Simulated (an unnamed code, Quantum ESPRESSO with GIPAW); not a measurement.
# C2H3N: NMR parameters from first principles, part 2 of 2

Aim: the magnetic shielding tensor of every site in C2H3N and the field gradients at its nuclei.

Quantum ESPRESSO with GIPAW; PBEsol.

So far. Step 3 (Shieldings): In this run the largest span is that of N (site symmetry 1), with principal values -189.2, -186.2 and 289.1 ppm. On N the most shielded direction lies along its short bond to C: a field along the bond can't mix the bonding orbital with those across it, so the paramagnetic term is smallest there.

### Step 4. Electric field gradients

Level of this step: DFT, PBEsol, plane-wave PAW, default files, scalar-relativistic, field gradients (unnamed code).

2H and 14N have a quadrupole moment, which couples to the field gradient and broadens the lines. The gradient is a property of the ground-state density and needs no response; it is taken from a second code that counts the whole PAW charge. C_Q = eQV_zz/h, with Q = 0.00285783 barn for 2H, 0.02044 barn for 14N.

This step: DFT, PBEsol, plane-wave PAW, default files (PAW set soft_2), scalar-relativistic, field gradients (unnamed code), on the same atoms.

File input.yaml:

```yaml
crystal:
  lattice:
    - [4.102, 0.0, 0.0]
    - [0.0, 8.244, 0.0]
    - [-1.397672807, 0.0, 7.8464903444]
  atoms:
    - { symbol: "N", position: [0.4921556616, 0.2381715774, 0.9522174116] }
    - { symbol: "N", position: [0.5078443384, 0.7381715774, 0.5477825884] }
    - { symbol: "N", position: [0.5078443384, 0.7618284226, 0.0477825884] }
    - { symbol: "N", position: [0.4921556616, 0.2618284226, 0.4522174116] }
    - { symbol: C, position: [0.313610955, 0.1536593194, 0.8613915808] }
    - { symbol: C, position: [0.686389045, 0.6536593194, 0.6386084192] }
    - { symbol: C, position: [0.686389045, 0.8463406806, 0.1386084192] }
    - { symbol: C, position: [0.313610955, 0.3463406806, 0.3613915808] }
    - { symbol: C, position: [0.0939937384, 0.0485615401, 0.7494727223] }
    - { symbol: C, position: [0.9060062616, 0.5485615401, 0.7505272777] }
    - { symbol: C, position: [0.9060062616, 0.9514384599, 0.2505272777] }
    - { symbol: C, position: [0.0939937384, 0.4514384599, 0.2494727223] }
    - { symbol: H, position: [0.965878892, 0.9664189199, 0.8255315011] }
    - { symbol: H, position: [0.034121108, 0.4664189199, 0.6744684989] }
    - { symbol: H, position: [0.034121108, 0.0335810801, 0.1744684989] }
    - { symbol: H, position: [0.965878892, 0.5335810801, 0.3255315011] }
    - { symbol: H, position: [0.236043523, 0.974238173, 0.6723915669] }
    - { symbol: H, position: [0.763956477, 0.474238173, 0.8276084331] }
    - { symbol: H, position: [0.763956477, 0.025761827, 0.3276084331] }
    - { symbol: H, position: [0.236043523, 0.525761827, 0.1723915669] }
    - { symbol: H, position: [0.9079180919, 0.1205280562, 0.6635713631] }
    - { symbol: H, position: [0.0920819081, 0.6205280562, 0.8364286369] }
    - { symbol: H, position: [0.0920819081, 0.8794719438, 0.3364286369] }
    - { symbol: H, position: [0.9079180919, 0.3794719438, 0.1635713631] }
kpoints:
  mp_grid: { grid: [4, 2, 3] }
scf:
  occupations: { method: fixed }
hamiltonian:
  xc: pbesol
  pseudopotentials: { kind: paw, frozen_core: stored }
output:
  forces: false
  stress: false
  efg: { quadrupole_moments_barn: { "N": 0.02044, H: 0.00285783 } }
  write_density: true
  write_potential: true
  elf: true
  volumetric_format: npy
```

Launch:

```console
$ dft run input.yaml --threads 4 --pin off --max-ram 16384MiB --backend cpu --events-out ev --progress --plain --runs-dir out
```

The program printed:

```text
[... set-up, SCF cycles and energies left out ...]
--- PAW observables at the nuclei: V_zz in 10²¹ V/m², potentials from the cell's mean, atoms counted from 1 ---
  atom   1  N  V_zz =    -7.222852   η = 0.0166   by run symmetry: allowed   C_q = -3.5698 MHz
  atom   2  N  V_zz =    -7.222852   η = 0.0166   by run symmetry: allowed   C_q = -3.5698 MHz
  atom   3  N  V_zz =    -7.222852   η = 0.0166   by run symmetry: allowed   C_q = -3.5698 MHz
  atom   4  N  V_zz =    -7.222852   η = 0.0166   by run symmetry: allowed   C_q = -3.5698 MHz
  atom   5  C  V_zz =    -3.546452   η = 0.0144   by run symmetry: allowed
  atom   6  C  V_zz =    -3.546452   η = 0.0144   by run symmetry: allowed
  atom   7  C  V_zz =    -3.546452   η = 0.0144   by run symmetry: allowed
  atom   8  C  V_zz =    -3.546452   η = 0.0144   by run symmetry: allowed
  atom   9  C  V_zz =    +2.030723   η = 0.1688   by run symmetry: allowed
  atom  10  C  V_zz =    +2.030723   η = 0.1688   by run symmetry: allowed
  atom  11  C  V_zz =    +2.030723   η = 0.1688   by run symmetry: allowed
  atom  12  C  V_zz =    +2.030723   η = 0.1688   by run symmetry: allowed
  atom  13  H  V_zz =    +2.690173   η = 0.0426   by run symmetry: allowed   C_q = +0.1859 MHz
  atom  14  H  V_zz =    +2.690173   η = 0.0426   by run symmetry: allowed   C_q = +0.1859 MHz
  atom  15  H  V_zz =    +2.690173   η = 0.0426   by run symmetry: allowed   C_q = +0.1859 MHz
  atom  16  H  V_zz =    +2.690173   η = 0.0426   by run symmetry: allowed   C_q = +0.1859 MHz
  atom  17  H  V_zz =    +2.582379   η = 0.0439   by run symmetry: allowed   C_q = +0.1784 MHz
  atom  18  H  V_zz =    +2.582379   η = 0.0439   by run symmetry: allowed   C_q = +0.1784 MHz
  atom  19  H  V_zz =    +2.582379   η = 0.0439   by run symmetry: allowed   C_q = +0.1784 MHz
  atom  20  H  V_zz =    +2.582379   η = 0.0439   by run symmetry: allowed   C_q = +0.1784 MHz
  atom  21  H  V_zz =    +2.518202   η = 0.0418   by run symmetry: allowed   C_q = +0.1740 MHz
  atom  22  H  V_zz =    +2.518202   η = 0.0418   by run symmetry: allowed   C_q = +0.1740 MHz
  atom  23  H  V_zz =    +2.518202   η = 0.0418   by run symmetry: allowed   C_q = +0.1740 MHz
  atom  24  H  V_zz =    +2.518202   η = 0.0418   by run symmetry: allowed   C_q = +0.1740 MHz
--- Band table (eV; the first three rows and the last of 14) ---
  k-point 0: bands = ["-17.6193", "-17.5410", "-17.5303", "-17.5062", "-13.9192", "-13.8830", "-13.8553", "-13.8095", "-7.5311", "-7.3318", "-7.2464", "-7.1796", "-6.4900", "-6.1182", "-6.0438", "-5.6505", "-5.6251", "-5.5787", "-5.5212", "-5.4444", "-4.0237", "-3.9380", "-3.7537", "-3.7429", "-3.2142", "-3.1604", "-3.1511", "-3.1306", "-2.9621", "-2.8544", "-2.8511", "-2.8506", "3.9951", "4.0285", "4.1943", "4.3922", "4.4918", "4.5235", "4.7195", "4.7828", "5.1040", "6.1503", "6.5328", "7.0137", "7.4605", "7.4995", "7.6414", "8.0444", "8.6697", "8.9687", "9.3589", "9.3633", "9.3819", "9.6108", "9.9499", "10.0588"]
  k-point 1: bands = ["-17.6013", "-17.5629", "-17.5229", "-17.5101", "-13.9025", "-13.8699", "-13.8657", "-13.8297", "-7.4695", "-7.3519", "-7.2468", "-7.2417", "-6.3819", "-6.2690", "-5.8360", "-5.7362", "-5.6499", "-5.5930", "-5.5067", "-5.4781", "-3.9521", "-3.9010", "-3.8805", "-3.7353", "-3.2228", "-3.1899", "-3.1138", "-3.1087", "-2.9842", "-2.9282", "-2.8299", "-2.8155", "4.0477", "4.0492", "4.3852", "4.4458", "4.5002", "4.6449", "4.6966", "4.9546", "4.9696", "5.5223", "6.4368", "6.6953", "7.5289", "7.5483", "8.0992", "8.5173", "8.6792", "8.7829", "8.9890", "9.0385", "9.6662", "9.7092", "9.9886", "10.1029"]
  k-point 2: bands = ["-17.5877", "-17.5877", "-17.5109", "-17.5109", "-13.9034", "-13.9034", "-13.8303", "-13.8303", "-7.4438", "-7.4438", "-7.1995", "-7.1995", "-6.3217", "-6.3217", "-5.8280", "-5.8280", "-5.5899", "-5.5899", "-5.5150", "-5.5150", "-3.9789", "-3.9789", "-3.7678", "-3.7678", "-3.1960", "-3.1960", "-3.0413", "-3.0413", "-2.9744", "-2.9744", "-2.8424", "-2.8424", "4.1415", "4.1415", "4.1844", "4.1844", "4.6065", "4.6065", "4.8953", "4.8953", "5.1326", "5.1326", "6.8110", "6.8110", "7.6219", "7.6219", "8.1609", "8.1609", "8.7500", "8.7500", "8.9004", "8.9004", "9.4747", "9.4747", "10.2000", "10.2000"]
  k-point 13: bands = ["-17.5247", "-17.5247", "-17.4789", "-17.4789", "-13.8501", "-13.8501", "-13.7970", "-13.7970", "-7.4652", "-7.4652", "-7.2749", "-7.2749", "-6.3790", "-6.3790", "-6.1548", "-6.1548", "-5.8557", "-5.8557", "-5.7438", "-5.7438", "-3.9483", "-3.9483", "-3.8929", "-3.8929", "-3.2752", "-3.2752", "-3.1024", "-3.1024", "-2.9402", "-2.9402", "-2.7709", "-2.7709", "4.3679", "4.3679", "4.4674", "4.4674", "4.8219", "4.8219", "5.1789", "5.1789", "6.4253", "6.4253", "6.9964", "6.9964", "7.3898", "7.3898", "8.1552", "8.1552", "8.1941", "8.1941", "8.7501", "8.7501", "9.2738", "9.2738", "9.7567", "9.7567"]

[the lines on potentials at the nuclei are left out]
```

Elapsed: 5.3 s, on 4 threads of Arm Neoverse V1, shared host; peak memory 0.74 GiB.

### Step 5. NMR parameters by site

A shielding is counted from the bare nucleus and a shift from a reference compound, with the opposite sign. A fitted line does better than one reference, as its slope takes up part of the functional's error. For ¹H and ⁷Li, with little paramagnetic shielding, slope and scatter come mostly from geometry, vibration and the shape term.

Shifts follow from reference lines fitted to measured solids with this functional and these files. 13C: δ = (162.2 − σ), zero at TMS, fitted to 6 measured values, from C, KHCO3, Li2CO3, MgCO3, Na2CO3 and SiC, with a scatter of 0.77 ppm r.m.s., on σ without the shape term; 1H: δ = (29.71 − σ) / 1.204, zero at TMS, fitted to 11 measured values, from Ca(BH4)2, Ca(OH)2, CsH2PO4, LiBH4, LiH, MgH2, NaH, NaOH and NH4H2PO4, with a scatter of 0.61 ppm r.m.s., with σ taken with the shape term of a sphere (6.2 ppm here). Kinds of site that fitted badly were split off after the misses were seen, so the scatter is that of the points kept.

Covalently bonded atoms count as neighbours within 1.18 times the sum of their radii. Otherwise a cation's neighbours lie within 1.2 times its shortest bond (1.3 for large cations, each anion's radius taken off where they differ), and an anion's are the cations that count it.

```csv
site,atom no.,atoms in cell,surroundings,bonds (Å),δ_iso (ppm),C_Q (MHz),η_Q
N,1,4,bound to C,1.166,-,-3.57,0.02
C(1),5,4,CNC,1.17 to 1.44,125.1,-,-
C(2),9,4,CCH3,1.10 to 1.44,-4.9,-,-
H(1),13,4,bound to C,1.102,1.07,0.186,0.04
H(2),17,4,bound to C,1.104,1.54,0.178,0.04
H(3),21,4,bound to C,1.105,1.67,0.174,0.04
```

By surroundings the C shifts are 4-coordinate: -4.9; 2-coordinate: 125.1 ppm. The 3 H sites spread over 0.73 ppm in shielding, from H(3) (least shielded) to H(1).

Simulated spectrum: 13C static powder, 9.4 T (100.7 MHz), lines broadened by 7.0 ppm; rigid lattice, with dipolar and J couplings left out.

```csv
δ (ppm),intensity
284,0.00
271,0.00
257,0.00
244,0.14
240,0.25
231,0.15
218,0.10
204,0.08
192,0.07
179,0.06
165,0.05
153,0.05
139,0.05
126,0.04
112,0.04
100,0.04
86,0.04
73,0.03
60,0.03
47,0.03
33,0.04
21,0.04
7,0.26
1,1.00
-6,0.64
-20,0.25
-32,0.04
-46,0.03
-59,0.03
-72,0.03
-85,0.03
-99,0.02
-111,0.01
-125,0.00
-138,0.00
-151,0.00
```

Most prominent maxima (ppm: height): 240: 0.25, 1: 1.00.

Simulated spectrum: 1H MAS at 25 kHz, 23.5 T (1000.6 MHz), lines broadened by 0.5 ppm; rigid lattice, with dipolar and J couplings left out. Its lines over 1.5 % of the strongest:

```csv
δ (ppm),area
1.61,1.00
1.07,0.50
```

At this broadening the 3 sites give 1 resolved isotropic line.

Simulated spectrum: 15N MAS at 5 kHz, 20 T (86.3 MHz), lines broadened by 1.7 ppm; the axis counts ppm from the isotropic position of N, as −Δσ; rigid lattice, with dipolar and J couplings left out. Its lines over 1.5 % of the strongest:

```csv
offset (ppm),area
231.6,0.06
173.7,0.34
115.8,1.00
57.9,0.77
0.0,0.44
-57.9,0.12
-115.8,0.46
-173.7,0.31
-231.6,0.28
-289.5,0.12
-347.4,0.05
```

Spinning sidebands lie 57.9 ppm apart.

### Step 6. A bad input

One more run, with a slip of the kind that is easily made.

File nmr.in:

```
&inputgipaw
  job = 'nmr'
  prefix = 'x'
  tmp_dir = './tmp/'
  restart_mode = 'from_scratch'
  verbosity = 'low'
  q_gipaw = 0.5
  spline_ps = .true.
  conv_threshold = 1.0d-11
  use_nmr_macroscopic_shape = .false.
  pawproj(1) = .true.
  pawproj(2) = .true.
  pawproj(3) = .true.
/
```

Launch:

```console
$ mpirun -np 4 gipaw.x -in nmr.in > nmr.out
```

The program printed:

```text
[banner, memory and clock lines left out]
[a note of our patched build left out]

     Parallelizing q-star over 1 images

     IMPORTANT: XC functional enforced from input :
     Exchange-correlation= PBESOL
                           (   1   4  10   8   0   0   0)
     Any further DFT definition will be discarded
     Please, verify this is what you really want

     In N.pbesol-n-kjpaw_psl.1.0.0-gipaw.UPF the largest augmentation function (projectors 1 and 4, L = 1) is 9.4 times
     as large as its charge; the limit is 4.5
     Functions over the limit replaced by smooth ones with the moment of the charge, as in the saved run: 2

     Check: negative core charge=   -0.000008
[...]
projs nearly linearly dependent: l=0  n1,n2= 1, 2  s=  0.99970544
[...]
alpha_pv=     29.8403 eV

     spline_ps is .false., expect some extrapolation errors

     q-space interpolation up to    66.00 Rydberg

     GIPAW job: nmr
     NMR macroscopic correction: no
[...]
Computing the magnetic susceptibility     isolve=0    ethr=  0.1000E-10
[...]
Atom 15  H   pos: ( -0.025325  0.067490  0.333731)  Total sigma:          20.14
[...]
Atom 16  H   pos: (  0.854961  1.072365  0.622691)  Total sigma:          20.14
[...]
Atom 17  H   pos: (  0.006940  1.957976  1.286181)  Total sigma:          19.71
[...]
H      17    anisotropy:      8.72    eta:    0.3156
[...]
Atom 18  H   pos: (  0.481966  0.953101  1.583087)  Total sigma:          19.71
[...]
Atom 19  H   pos: (  0.652331  0.051775  0.626664)  Total sigma:          19.71
[...]
Atom 20  H   pos: (  0.177305  1.056651  0.329758)  Total sigma:          19.71
[...]
Atom 21  H   pos: (  0.681820  0.242231  1.269309)  Total sigma:          19.42
[...]
H      21    anisotropy:      8.14    eta:    0.1183
[...]
Atom 22  H   pos: ( -0.192914  1.247107  1.599958)  Total sigma:          19.42
[...]
Atom 23  H   pos: ( -0.022549  1.767520  0.643536)  Total sigma:          19.42
[...]
Atom 24  H   pos: (  0.852184  0.762644  0.312887)  Total sigma:          19.42
[...]
```

The run ends without an error, but the fault (a field wave vector far too long) moves σ_iso of C(2) by -16.7 ppm (both without the shape term); the f-sum rule is missed by 0.098 electrons. Its numbers are not to be used. The field is then no longer uniform over the cell, and the limit q → 0 is not reached.

### Step 7. What came out

```
13C shift                        : 125.1, -4.9 ppm
1H shift                         : 1.67, 1.54, 1.07 ppm
2H size of C_Q                   : 0.174, 0.178, 0.186 MHz
15N shielding without shape term : -28.7 ppm
14N size of C_Q                  : 3.57 MHz
```

What this shows: 13C has 2 sites, in the ratio 1:1: C(1) (CNC) at a shift of 125.1 and C(2) (CCH3) at a shift of -4.9 ppm. 1H has 3 sites, in the ratio 1:1:1: H(3) (bound to C) at a shift of 1.67, H(2) (bound to C) at a shift of 1.54 and H(1) (bound to C) at a shift of 1.07 ppm. The closest two lie 0.13 ppm apart, less than the scatter of the reference line; errors within one crystal cancel in part, but their order is not certain. No sound run at another cutoff or mesh is at hand, so convergence rests on the f-sum rule and on experience with these files. Hydrogen's values are less sure: spans of ¹H carry errors of some ppm on PAW files, the bulk susceptibility matters on its narrow scale, and it is treated as a fixed classical nucleus at 0 K. Groups such as CCH3 often reorient fast at room temperature, which averages anisotropies and couplings that this rigid-lattice calculation keeps whole. This build of gipaw.x prints that it is not audited and that its numbers are no references by themselves. It also reports spline_ps as false although the input sets it; why was not traced. The field gradients use PAW files made for PBE.

[Banner, clock, file and message-heading lines were taken out of the pw.x and gipaw.x logs.]

[Logs are printed without paths, hosts, clocks, repeated set-up lines and the standing remarks that a program may print on its own settings, such as how far it seeks lower states.]

[Hosts, paths, dates, database ids (printed as entryN), source tags and the programs' standing remarks are cut or masked in the printed files.]

[Where no reference line passes its bar on scatter, no shift is given, so a measured shift of this compound may stand uncompared.]

[This study's Quantum ESPRESSO runs used a patched development version (8.0dev).]
